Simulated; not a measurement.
## V_Ca in CaO (Fm-3m), charge −1

How does the lattice of CaO (Fm-3m) respond to V_Ca at charge −1, and which states lie at the filling edge? The model is a cell of 64 host atoms with 1 Ca taken out.

Method: plane-wave PAW DFT, r2SCAN; relaxation and single points of a defect supercell at fixed charge in a uniform background.

**1. The structure**

The cell holds 63 atoms: 31 Ca and 32 O. Cell: a = 9.591 Å, b = 9.591 Å, c = 9.591 Å, α = 90.0°, β = 90.0°, γ = 90.0°. It derives from CaO (space group Fm-3m). Nearest the centre at fractional (0.500, 0.500, 0.500): O61 at 2.40 Å, O62 at 2.40 Å, O31 at 2.40 Å, O46 at 2.40 Å, O53 at 2.40 Å, O60 at 2.40 Å, Ca59 at 3.39 Å, Ca28 at 3.39 Å. The cell carries charge −1.

Known beforehand: the electronic dielectric constant, 3.85, and the static one, 16.67, computed on the host (DFPT, PBEsol, on the r2SCAN cell), and a cell off the functional's own equilibrium shifts the ionic part.

The cell's shortest repeat is 9.6 Å.

The run is spin-polarised, with the moment locked to 1 μB.

**2. Relaxing the atoms, r2SCAN**

Each atom starts 0.05 Å or so off its site in a random direction: a symmetric start keeps its symmetry, and would miss off-centre moves and Jahn–Teller distortions. Forces are taken at one point at (¼, ¼, ¼). The cell holds 1 electron more than the neutral one, with a uniform background that keeps it neutral on the whole. The electron count is odd, so at least one spin is unpaired; this run locks the moment at 1 μB.

Input file qm1_M1.relax/input.yaml:

```yaml
crystal:
  lattice:
    - [9.59076955, 0.0, 0.0]
    - [0.0, 9.59076955, 0.0]
    - [0.0, 0.0, 9.59076955]
  atoms:
    - { symbol: Ca, position: [0.0, 0.0, 0.0] }
    - { symbol: Ca, position: [0.0, 0.25, 0.25] }
    - { symbol: Ca, position: [0.25, 0.0, 0.25] }
    - { symbol: Ca, position: [0.25, 0.25, 0.0] }
    - { symbol: O, position: [0.0, 0.0, 0.25] }
    - { symbol: O, position: [0.0, 0.25, 0.0] }
    - { symbol: O, position: [0.25, 0.0, 0.0] }
    - { symbol: O, position: [0.25, 0.25, 0.25] }
    - { symbol: Ca, position: [0.0, 0.0, 0.5] }
    - { symbol: Ca, position: [0.0, 0.25, 0.75] }
    - { symbol: Ca, position: [0.25, 0.0, 0.75] }
    - { symbol: Ca, position: [0.25, 0.25, 0.5] }
    - { symbol: O, position: [0.0, 0.0, 0.75] }
    - { symbol: O, position: [0.0, 0.25, 0.5] }
    - { symbol: O, position: [0.25, 0.0, 0.5] }
    - { symbol: O, position: [0.25, 0.25, 0.75] }
    - { symbol: Ca, position: [0.0, 0.5, 0.0] }
    - { symbol: Ca, position: [0.0, 0.75, 0.25] }
    - { symbol: Ca, position: [0.25, 0.5, 0.25] }
    - { symbol: Ca, position: [0.25, 0.75, 0.0] }
    - { symbol: O, position: [0.0, 0.5, 0.25] }
    - { symbol: O, position: [0.0, 0.75, 0.0] }
    - { symbol: O, position: [0.25, 0.5, 0.0] }
    - { symbol: O, position: [0.25, 0.75, 0.25] }
    - { symbol: Ca, position: [0.0, 0.5, 0.5] }
    - { symbol: Ca, position: [0.0, 0.75, 0.75] }
    - { symbol: Ca, position: [0.25, 0.5, 0.75] }
    - { symbol: Ca, position: [0.25, 0.75, 0.5] }
    - { symbol: O, position: [0.0, 0.5, 0.75] }
    - { symbol: O, position: [0.0, 0.75, 0.5] }
    - { symbol: O, position: [0.25, 0.5, 0.5] }
    - { symbol: O, position: [0.25, 0.75, 0.75] }
    - { symbol: Ca, position: [0.5, 0.0, 0.0] }
    - { symbol: Ca, position: [0.5, 0.25, 0.25] }
    - { symbol: Ca, position: [0.75, 0.0, 0.25] }
    - { symbol: Ca, position: [0.75, 0.25, 0.0] }
    - { symbol: O, position: [0.5, 0.0, 0.25] }
    - { symbol: O, position: [0.5, 0.25, 0.0] }
    - { symbol: O, position: [0.75, 0.0, 0.0] }
    - { symbol: O, position: [0.75, 0.25, 0.25] }
    - { symbol: Ca, position: [0.5, 0.0, 0.5] }
    - { symbol: Ca, position: [0.5, 0.25, 0.75] }
    - { symbol: Ca, position: [0.75, 0.0, 0.75] }
    - { symbol: Ca, position: [0.75, 0.25, 0.5] }
    - { symbol: O, position: [0.5, 0.0, 0.75] }
    - { symbol: O, position: [0.5, 0.25, 0.5] }
    - { symbol: O, position: [0.75, 0.0, 0.5] }
    - { symbol: O, position: [0.75, 0.25, 0.75] }
    - { symbol: Ca, position: [0.5, 0.5, 0.0] }
    - { symbol: Ca, position: [0.5, 0.75, 0.25] }
    - { symbol: Ca, position: [0.75, 0.5, 0.25] }
    - { symbol: Ca, position: [0.75, 0.75, 0.0] }
    - { symbol: O, position: [0.5, 0.5, 0.25] }
    - { symbol: O, position: [0.5, 0.75, 0.0] }
    - { symbol: O, position: [0.75, 0.5, 0.0] }
    - { symbol: O, position: [0.75, 0.75, 0.25] }
    - { symbol: Ca, position: [0.5, 0.75, 0.75] }
    - { symbol: Ca, position: [0.75, 0.5, 0.75] }
    - { symbol: Ca, position: [0.75, 0.75, 0.5] }
    - { symbol: O, position: [0.5, 0.5, 0.75] }
    - { symbol: O, position: [0.5, 0.75, 0.5] }
    - { symbol: O, position: [0.75, 0.5, 0.5] }
    - { symbol: O, position: [0.75, 0.75, 0.75] }
  host:
    repeats: [2, 2, 2]
    atoms:
      - { symbol: Ca, position: [0.0, 0.0, 0.0] }
      - { symbol: Ca, position: [0.0, 0.5, 0.5] }
      # ... 6 more atoms of the perfect host
total_charge: -1
basis:
  ecutwfc: 500
  xc_grid: 2
hamiltonian:
  xc: r2scan
  pseudopotentials: { kind: paw, paw: { folder: soft_1 } }
kpoints:
  mp_grid: { grid: [1, 1, 1], shift: [0.25, 0.25, 0.25] }
magnetization:
  spin_polarized: true
  initial_magnetization: 1
  spin_locking: { lock_magnetization: hard }
scf:
  occupations: { method: fixed }
  max_iter: 100
output:
  forces: true
  charged_corrections:
    epsilon: 3.85
    static_epsilon: 16.67
    defect_position: [0.5, 0.5, 0.5]
relax:
  f_tol: 0.02
  max_steps: 80
  random_displacement: { amplitude: 0.05, seed: 8287 }
checkpoint:
  write: "../qm1_M1.relax.run"
  compress: false
  write_wavefunctions: true
  write_every: 100000
```

The run is started by

```sh
$ dft run input.yaml --threads 4 --pin off --max-ram 15073MiB --backend cpu --events-out ev --progress --plain --runs-dir out
```

Numbers of over 12 decimals in the logs are rounded to 6 here.

The program printed:

```text
[... repeated set-up lines and file paths are left out, and long positions are rounded to six places ...]
Warning: This run holds its total moment fixed (magnetization.spin_locking.lock_magnetization: hard) and mixes its density by anderson or broyden (scf.mixing.algorithm, typed or taken by auto). [...]
Engine: dft, aarch64-unknown-linux-gnu
Pseudopotentials: kind: paw
Pseudopotential: Ca, paw, valence charge 10, recommended cutoff 500 eV (meta_gga), soft_1/Ca.paw
Pseudopotential: O, paw, valence charge 6, recommended cutoff 500 eV (meta_gga), soft_1/O.paw
Functional definition: r2SCAN
  parameter k0 = 0.174
  parameter k1 = 0.065
  parameter a1 = 4.9479
  exchange = r2scan_x(k0 = k0, k1 = k1, a1 = a1)
  correlation = r2scan_c
Crystal: 63 atoms, lattice volume = 882.186 Å³
Basis set: ecut = 500 eV, 22335 PW (Γ), exchange–correlation on 144×144×144 points (8 copies of the dense FFT grid, shifted against one another)
Bands: 315, of which v1, the nominal top of the filled ones, is band 252 counted from 1 (251 counted from 0)
Symmetry: 1 space group operations
k-points: 1
Non-local potential: Ca, projectors of the file, l = 0: 3, l = 1: 2, l = 2: 2
Non-local potential: O, projectors of the file, l = 0: 2, l = 1: 2, l = 2: 1
PAW form: soft (Blöchl's): semilocal exchange-correlation on the pseudo side does not see the compensation charge
PAW frozen core: Ca, regenerated for the run's functional (the file was generated under x = pbe(κ = 0.804, μ = 0.219515), c = pbe(β = 0.066725))
PAW frozen core: O, regenerated for the run's functional (the file was generated under x = pbe(κ = 0.804, μ = 0.219515), c = pbe(β = 0.066725))
PAW one-centre angular grid: Ca, 302 points (default); XC on 160 Gauss nodes
PAW one-centre angular grid: O, 302 points (default); XC on 160 Gauss nodes
Initial density: superposition of atomic densities (chi_scale 0.1, normalization cell, long waves kept (reshape's long-wave potential 0.33 eV rms))
Starting moments: Σ|m| = 1 μB on 63 of 63 sites
Initial wavefunctions: pseudopotential atomic-orbital guess
Functional: x = r2scan, c = r2scan; τ floored in thin density (d = 2e-4 eV/Å³)
SCF iter   1: F=—  HF=-74778.250193 eV  |F-HF|=—  |Δ(HF+E_count)|=         —  Δρ=4.88e-2 (↑4.50e-2 ↓4.88e-2)  dr2=7.29e1  dr2_τ=4.26e-1  dr2_m=3.32e-1  M=1.000 μB ∫|m|=1.088 μB  β_m=1.20  ethr=3.10e-3  ⟨swp⟩=6.0  Hψ=1954  notcnv=0  defer=120
preconditioner: auto → Resta (q_TF=auto, 2.484 Å⁻¹)  ε∞=3.2  [insulator: Δε(μ)=0.167 eV  Ē_g=17.904 eV  n_scr=250 (ndim 8)  ℏωp=26.3 eV  f_vac=0.001  ε∞_Penn≈3.2]
spin=Collinear: Resta preconditioning applied to the charge; magnetization (m = ρ↑ − ρ↓) channel mixes plain (no charge-response kernel on spin).
SCF iter   2: F=—  HF=-74769.853387 eV  |F-HF|=—  |Δ(HF+E_count)|=    8.40e0  Δρ=1.86e-2 (↑1.86e-2 ↓1.86e-2)  dr2=1.33e1  dr2_τ=2.98e-1  dr2_m=1.27e-2  M=1.000 μB ∫|m|=1.170 μB  β_m=1.20  ethr=3.10e-3  ⟨swp⟩=3.5  Hψ=1417  notcnv=0  defer=114  κ⁻¹=1.0e0(r=1)
SCF iter   3: F=—  HF=-74769.635481 eV  |F-HF|=—  |Δ(HF+E_count)|=   2.18e-1  Δρ=1.81e-2 (↑1.20e-2 ↓1.81e-2)  dr2=7.91e0  dr2_τ=1.03e-1  dr2_m=3.92e-1  M=1.000 μB ∫|m|=1.291 μB  β_m=1.20  ethr=2.64e-3  ⟨swp⟩=2.5  Hψ=878  notcnv=0  defer=114  κ⁻¹=9.7e-2(r=2)
SCF iter   4: F=—  HF=-74770.182983 eV  |F-HF|=—  |Δ(HF+E_count)|=   5.48e-1  Δρ=1.04e-2 (↑9.75e-3 ↓1.04e-2)  dr2=4.21e0  dr2_τ=3.90e-2  dr2_m=1.09e-2  M=1.000 μB ∫|m|=1.233 μB  β_m=1.20  ethr=1.57e-3  ⟨swp⟩=2.0  Hψ=724  notcnv=0  defer=120  κ⁻¹=2.3e-2(r=3)
SCF iter   5: F=—  HF=-74771.480776 eV  |F-HF|=—  |Δ(HF+E_count)|=    1.30e0  Δρ=2.40e-2 (↑5.31e-3 ↓2.40e-2)  dr2=7.54e0  dr2_τ=1.38e-1  dr2_m=1.09e0  M=1.000 μB ∫|m|=1.382 μB  β_m=1.20  ethr=8.37e-4  ⟨swp⟩=4.0  Hψ=1384  notcnv=0  defer=116  κ⁻¹=4.3e-3(r=4)
SCF iter   6: F=—  HF=-74771.185172 eV  |F-HF|=—  |Δ(HF+E_count)|=   2.96e-1  Δρ=1.28e-2 (↑3.30e-3 ↓1.28e-2)  dr2=2.07e0  dr2_τ=3.61e-2  dr2_m=3.22e-1  M=1.000 μB ∫|m|=1.270 μB  β_m=1.20  ethr=8.37e-4  ⟨swp⟩=2.5  Hψ=797  notcnv=0  defer=121  κ⁻¹=4.3e-3(r=5)
SCF iter   7: F=—  HF=-74771.150199 eV  |F-HF|=—  |Δ(HF+E_count)|=   3.50e-2  Δρ=4.47e-3 (↑2.57e-3 ↓4.47e-3)  dr2=3.50e-1  dr2_τ=5.92e-3  dr2_m=2.71e-2  M=1.000 μB ∫|m|=1.210 μB  β_m=1.20  ethr=4.12e-4  ⟨swp⟩=2.0  Hψ=802  notcnv=0  defer=121  κ⁻¹=3.2e-3(r=6)
SCF iter   8: F=—  HF=-74771.166884 eV  |F-HF|=—  |Δ(HF+E_count)|=   1.67e-2  Δρ=3.31e-3 (↑2.06e-3 ↓3.31e-3)  dr2=1.74e-1  dr2_τ=3.49e-3  dr2_m=1.56e-2  M=1.000 μB ∫|m|=1.205 μB  β_m=1.20  ethr=6.97e-5  ⟨swp⟩=2.0  Hψ=719  notcnv=0  defer=123  κ⁻¹=1.5e-3(r=7)
SCF iter   9: F=—  HF=-74771.204299 eV  |F-HF|=—  |Δ(HF+E_count)|=   3.74e-2  Δρ=8.92e-3 (↑1.23e-3 ↓8.92e-3)  dr2=1.02e0  dr2_τ=1.63e-2  dr2_m=1.58e-1  M=1.000 μB ∫|m|=1.247 μB  β_m=1.20  ethr=3.45e-5  ⟨swp⟩=3.0  Hψ=733  notcnv=0  defer=123  κ⁻¹=3.3e-4(r=8)
SCF iter  10: F=—  HF=-74771.192688 eV  |F-HF|=—  |Δ(HF+E_count)|=   1.16e-2  Δρ=5.62e-3 (↑1.18e-3 ↓5.62e-3)  dr2=4.12e-1  dr2_τ=6.74e-3  dr2_m=6.07e-2  M=1.000 μB ∫|m|=1.224 μB  β_m=1.20  ethr=3.45e-5  ⟨swp⟩=2.0  Hψ=698  notcnv=0  defer=123  κ⁻¹=4.1e-4(r=8)
SCF iter  11: F=—  HF=-74771.198631 eV  |F-HF|=—  |Δ(HF+E_count)|=   5.94e-3  Δρ=4.86e-3 (↑8.09e-4 ↓4.86e-3)  dr2=3.08e-1  dr2_τ=4.90e-3  dr2_m=4.65e-2  M=1.000 μB ∫|m|=1.217 μB  β_m=1.20  ethr=3.45e-5  ⟨swp⟩=2.5  Hψ=719  notcnv=0  defer=123  κ⁻¹=4.5e-4(r=8)
SCF iter  12: F=—  HF=-74771.197621 eV  |F-HF|=—  |Δ(HF+E_count)|=   1.01e-3  Δρ=2.17e-3 (↑2.70e-4 ↓2.17e-3)  dr2=6.33e-2  dr2_τ=9.84e-4  dr2_m=9.11e-3  M=1.000 μB ∫|m|=1.210 μB  β_m=1.20  ethr=3.45e-5  ⟨swp⟩=2.0  Hψ=620  notcnv=0  defer=123  κ⁻¹=9.6e-5(r=8)
SCF iter  13: F=—  HF=-74771.197597 eV  |F-HF|=—  |Δ(HF+E_count)|=   2.40e-5  Δρ=7.85e-4 (↑1.59e-4 ↓7.85e-4)  dr2=7.59e-3  dr2_τ=1.33e-4  dr2_m=1.22e-3  M=1.000 μB ∫|m|=1.205 μB  β_m=1.20  ethr=1.26e-5  ⟨swp⟩=2.0  Hψ=523  notcnv=0  defer=123  κ⁻¹=6.4e-5(r=8)
SCF iter  14: F=—  HF=-74771.199282 eV  |F-HF|=—  |Δ(HF+E_count)|=   1.68e-3  Δρ=3.28e-4 (↑1.22e-4 ↓3.28e-4)  dr2=1.34e-3  dr2_τ=2.51e-5  dr2_m=1.96e-4  M=1.000 μB ∫|m|=1.206 μB  β_m=1.20  ethr=1.51e-6  ⟨swp⟩=2.0  Hψ=680  notcnv=0  defer=117  κ⁻¹=2.7e-5(r=8)
SCF iter  15: F=—  HF=-74771.199443 eV  |F-HF|=—  |Δ(HF+E_count)|=   1.62e-4  Δρ=1.86e-4 (↑9.60e-5 ↓1.86e-4)  dr2=4.85e-4  dr2_τ=9.62e-6  dr2_m=5.97e-5  M=1.000 μB ∫|m|=1.206 μB  β_m=1.20  ethr=2.67e-7  ⟨swp⟩=2.0  Hψ=716  notcnv=0  defer=120  κ⁻¹=2.5e-5(r=8)
SCF iter  16: F=—  HF=-74771.199531 eV  |F-HF|=—  |Δ(HF+E_count)|=   8.81e-5  Δρ=4.38e-5 (↑3.76e-5 ↓4.38e-5)  dr2=4.28e-5  dr2_τ=7.82e-7  dr2_m=1.79e-6  M=1.000 μB ∫|m|=1.206 μB  β_m=1.20  ethr=9.65e-8  ⟨swp⟩=2.0  Hψ=714  notcnv=0  defer=122  κ⁻¹=1.4e-5(r=8)
[...]
SCF iter  12: F=—  HF=-74773.047104 eV  |F-HF|=—  |Δ(HF+E_count)|=   9.08e-9  Δρ=2.12e-6 (↑4.37e-7 ↓2.12e-6)  dr2=6.00e-8  dr2_τ=1.01e-9  dr2_m=8.96e-9  M=1.000 μB ∫|m|=1.206 μB  β_m=1.20  ethr=1.99e-11  ⟨swp⟩=2.0  Hψ=1657  notcnv=0  κ⁻¹=1.9e-7(r=8)
SCF iter  13: F=—  HF=-74773.047104 eV  |F-HF|=—  |Δ(HF+E_count)|=   2.31e-9  Δρ=2.22e-6 (↑2.34e-7 ↓2.22e-6)  dr2=6.47e-8  dr2_τ=9.91e-10  dr2_m=9.63e-9  M=1.000 μB ∫|m|=1.206 μB  β_m=1.20  ethr=1.19e-11  ⟨swp⟩=2.0  Hψ=1077  notcnv=0  κ⁻¹=1.2e-7(r=8)
SCF iter  14: F=—  HF=-74773.047104 eV  |F-HF|=—  |Δ(HF+E_count)|=  3.49e-10  Δρ=1.45e-6 (↑1.02e-7 ↓1.45e-6)  dr2=2.83e-8  dr2_τ=4.29e-10  dr2_m=4.27e-9  M=1.000 μB ∫|m|=1.206 μB  β_m=1.20  ethr=1.19e-11  ⟨swp⟩=2.0  Hψ=1079  notcnv=0  κ⁻¹=1.0e-7(r=8)
SCF iter  15: F=-74773.047104 eV  HF=-74773.047104 eV  |F-HF|=3.04e-9  |Δ(HF+E_count)|=  7.28e-11  Δρ=5.43e-7 (↑4.41e-8 ↓5.43e-7)  dr2=3.97e-9  dr2_τ=5.99e-11  dr2_m=5.95e-10  M=1.000 μB ∫|m|=1.206 μB  ethr=5.63e-12  ⟨swp⟩=2.0  Hψ=1077  notcnv=0
SCF 7 converged in 15 iterations: F = -74773.047104 eV  dr2 = 3.97e-9
relax step   7: F+E_penalty+E_count = -74773.04710423 eV  Δ(F+E_penalty+E_count) = -2.069e-4 eV  max|allowed force component| = 1.956e-3 eV/Å  Δτ_max = 0.0048 Å  (15 SCF iters, accepted)
NSCF: frozen V_eff on 1 k-points
the band table was solved once a step of the walk had ended and its energy, with any forces and stress, was formed, with the checks that follow a solve (2818 applications of the Hamiltonian). They found nothing against the state; [...]
iter 1 solved again at ethr=1.00e-12 eV; its pass at ethr=3.10e-3 eV (dr2=3.90e-9 eV) is discarded
SCF iter   1: F=—  HF=-74773.047104 eV  |F-HF|=—  |Δ(HF+E_count)|=         —  Δρ=5.43e-7 (↑4.06e-8 ↓5.43e-7)  dr2=3.97e-9  dr2_τ=5.99e-11  dr2_m=5.93e-10  M=1.000 μB ∫|m|=1.206 μB  β_m=1.20  ethr=1.00e-12  ⟨swp⟩=2.0  Hψ=2255  notcnv=0
SCF iter   2: F=—  HF=-74773.047104 eV  |F-HF|=—  |Δ(HF+E_count)|=  4.37e-11  Δρ=1.72e-6 (↑1.47e-7 ↓1.72e-6)  dr2=3.29e-8  dr2_τ=7.10e-10  dr2_m=6.75e-9  M=1.000 μB ∫|m|=1.206 μB  β_m=1.20  ethr=1.00e-12  ⟨swp⟩=2.0  Hψ=975  notcnv=0  κ⁻¹=1.0e0(r=1)
SCF iter   3: F=—  HF=-74773.047104 eV  |F-HF|=—  |Δ(HF+E_count)|=  4.37e-11  Δρ=5.96e-7 (↑3.17e-8 ↓5.96e-7)  dr2=4.66e-9  dr2_τ=7.20e-11  dr2_m=7.01e-10  M=1.000 μB ∫|m|=1.206 μB  β_m=1.20  ethr=1.00e-12  ⟨swp⟩=2.0  Hψ=969  notcnv=0  κ⁻¹=6.8e-4(r=2)
SCF iter   4: F=-74773.047104 eV  HF=-74773.047104 eV  |F-HF|=7.86e-10  |Δ(HF+E_count)|=  1.46e-11  Δρ=3.00e-7 (↑3.50e-8 ↓3.00e-7)  dr2=1.08e-9  dr2_τ=1.76e-11  dr2_m=2.07e-10  M=1.000 μB ∫|m|=1.206 μB  ethr=1.00e-12  ⟨swp⟩=1.5  Hψ=644  notcnv=0
SCF 8 converged in 4 iterations: F = -74773.047104 eV  dr2 = 1.08e-9
NSCF: frozen V_eff on 1 k-points
the band table was solved once a step of the walk had ended and its energy, with any forces and stress, was formed, with the checks that follow a solve (1918 applications of the Hamiltonian). They found nothing against the state; [...]
SCF converged after 4 iterations
Stability not checked: this state was not tested for a lower state beside it, because the mixer in use, unlike msr1, does not test its closes by its own steps (another_mixer; see scf.mixing.algorithm and scf.lower_state_search)
Magnetization: 1.0000 μB (252.0000 up, 251.0000 down)
Absolute magnetization: 1.2096 μB (∫|ρ↑−ρ↓|, with the PAW one-centre terms)
Spin contamination: 0.0047 ħ² per cell (⟨S²⟩ above its minimum at these occupations)
Per-site moments (μB) at R_I (Å): [(-1.1752501790707891e-5, 0.986854), (-0.000173062, 0.984909), (-0.000173768, 0.984903), [... 60 left out ...]
Free energy (F): -74773.047104 eV
Harris-Foulkes:  -74773.047104 eV  (|F-HF|=7.86e-10)
Internal energy: -74773.047104 eV  (E = F + TS)
E sigma→0 (E₀):  -74773.047104 eV
Fermi energy:    7.210242 (↑ 6.877392, ↓ 7.210242) eV
--- Per-component energies (eV) ---
  E_band       = -3665.530474
  E_kinetic    = 13406.603819
  E_local      = -28943.078596  (includes V_loc(G=0)·N_el)
  E_nonlocal   = 4435.214836
  E_hartree    = 9714.165559
  E_xc         = -6282.224938
  E_vxc        = -8947.810285  (∫ρ·V_xc dr)
  E_paw        = -32274.951653  (= ΣΔE_a)
  E_vpaw       = -3595.486726  (= ΣTr[D̂ρ^β])
  E_aug_tail   = 0.008556  (compensation charges beyond the density's cutoff)
  E_vtau       = 550.686796  (kinetic-family band-sum trace: ∫τ·v_τ [+ j·A + Jᵃ·Aᵃ] dr)
  E_ewald      = -34820.921940
  E_core_change = -7.862748  (= ΣΔE_core)
  E_smearing   = -0.000000  (= −TS)
  E_closure    = 0.000000  (closes the sum)
  E_deformation_potential = -18.827428  (in the stress; not in F)
  Σ components = -74773.047104   (vs F -74773.047104, Δ=0.00e0)
--- Forces (eV/Å), atoms counted from 1 ---
  atom   1  Ca    -0.00093840     0.00204863    -0.00177493
  atom   2  Ca    -0.00193149     0.00174089     0.00016499
  [... 9 atoms left out ...]
  atom  12  Ca     0.00008447     0.00082099    -0.00093492
  [... 6 atoms left out ...]
  atom  19  Ca    -0.00063921     0.00278727    -0.00201530
  [... 11 atoms left out ...]
  atom  31  O     -0.00213702     0.00205293    -0.00195106
  [... 10 atoms left out ...]
  atom  42  Ca    -0.00038495     0.00185212    -0.00267717
  [... 1 atom left out ...]
  atom  44  Ca    -0.00097889    -0.00005477    -0.00212966
  [... 1 atom left out ...]
  atom  46  O     -0.00057046     0.00307300    -0.00124830
  [... 6 atoms left out ...]
  atom  53  O     -0.00127917     0.00246419    -0.00251019
  [... 6 atoms left out ...]
  atom  60  O     -0.00063430     0.00173722    -0.00088690
  atom  61  O     -0.00110254     0.00135730    -0.00214864
  atom  62  O      0.00040048     0.00173181    -0.00119086
  [... 1 atom left out ...]
  max |Σ_I F_I| component: 1.21e-1 eV/Å
--- Charged-cell corrections in eV (Makov–Payne, q = -1.000 e, ε = 16.670) ---
  F (periodic)     = -74773.047104  (uncorrected; the corrections below are reported, never added to it)
  E_corr1          = +0.127773  (monopole, q²α_M/2εL)
  F Makov-Payne    = -74772.919332  (F + E_corr1; no measured alignment; for a localised charge, not one spread in a band: unchecked)
  no potential alignment in this run, which stands beside a crystal: run the host's input off dft write-host-input, and read the two finished runs by dft place-levels (neither reads a slab, a wire or a sheet, whose cell leaves a vacuum)
--- Band table (eV) ---
  k-point 0 ↑: bands = ["-31.9967", "-31.9704", "-31.9684", "-31.9682", [... 307 left out ...] "15.2885", "15.2897", "15.3216", "15.3243"]
  k-point 0 ↓: bands = ["-31.9973", "-31.9710", "-31.9690", "-31.9688", [... 307 left out ...] "15.2918", "15.2928", "15.3251", "15.3261"]
--- Relaxed structure (7 steps of the walk, 7 accepted, 0 SCFs on fresh bases) ---
  F+E_penalty+E_count = -74773.04710423 eV   max|allowed force component| = 1.956e-3 eV/Å
  atoms:
    - { symbol: Ca, position: [0.000170, -0.000507, 0.000451] }
    - { symbol: Ca, position: [0.000146, 0.250499, 0.251436] }
    [... 9 atoms left out ...]
    - { symbol: Ca, position: [0.254401, 0.253802, 0.500405] }
    [... 6 atoms left out ...]
    - { symbol: Ca, position: [0.254690, 0.499311, 0.254830] }
    [... 11 atoms left out ...]
    - { symbol: O, position: [0.233911, 0.499962, 0.499426] }
    [... 10 atoms left out ...]
    - { symbol: Ca, position: [0.500188, 0.253639, 0.746319] }
    [... 1 atom left out ...]
    - { symbol: Ca, position: [0.745635, 0.253978, 0.500514] }
    [... 1 atom left out ...]
    - { symbol: O, position: [0.499035, 0.232946, 0.501211] }
    [... 6 atoms left out ...]
    - { symbol: O, position: [0.500870, 0.498148, 0.234283] }
    [... 6 atoms left out ...]
    - { symbol: O, position: [0.501395, 0.498712, 0.766950] }
    - { symbol: O, position: [0.499604, 0.765663, 0.501781] }
    - { symbol: O, position: [0.766562, 0.500524, 0.499948] }
    [... 1 atom left out ...]
```

Run time: 8.7 min. Hardware: 4 threads of Arm Neoverse V2, shared host; peak memory 4.1 GiB.

[end of part 1 of 2]

[Logs are printed without paths, hosts, clocks, repeated set-up lines and the standing remarks that a program may print on its own settings, such as how far it seeks lower states.]

[Hosts, paths, dates, database ids (printed as entryN), source tags and the programs' standing remarks are cut or masked in the printed files.]

[A defect's name tells the site on which it was built; relaxed atoms can leave that site.]

[For some hosts the program warned that the k-mesh of the response run may be too coarse for force constants and the static dielectric constant; such warnings are not shown here.]
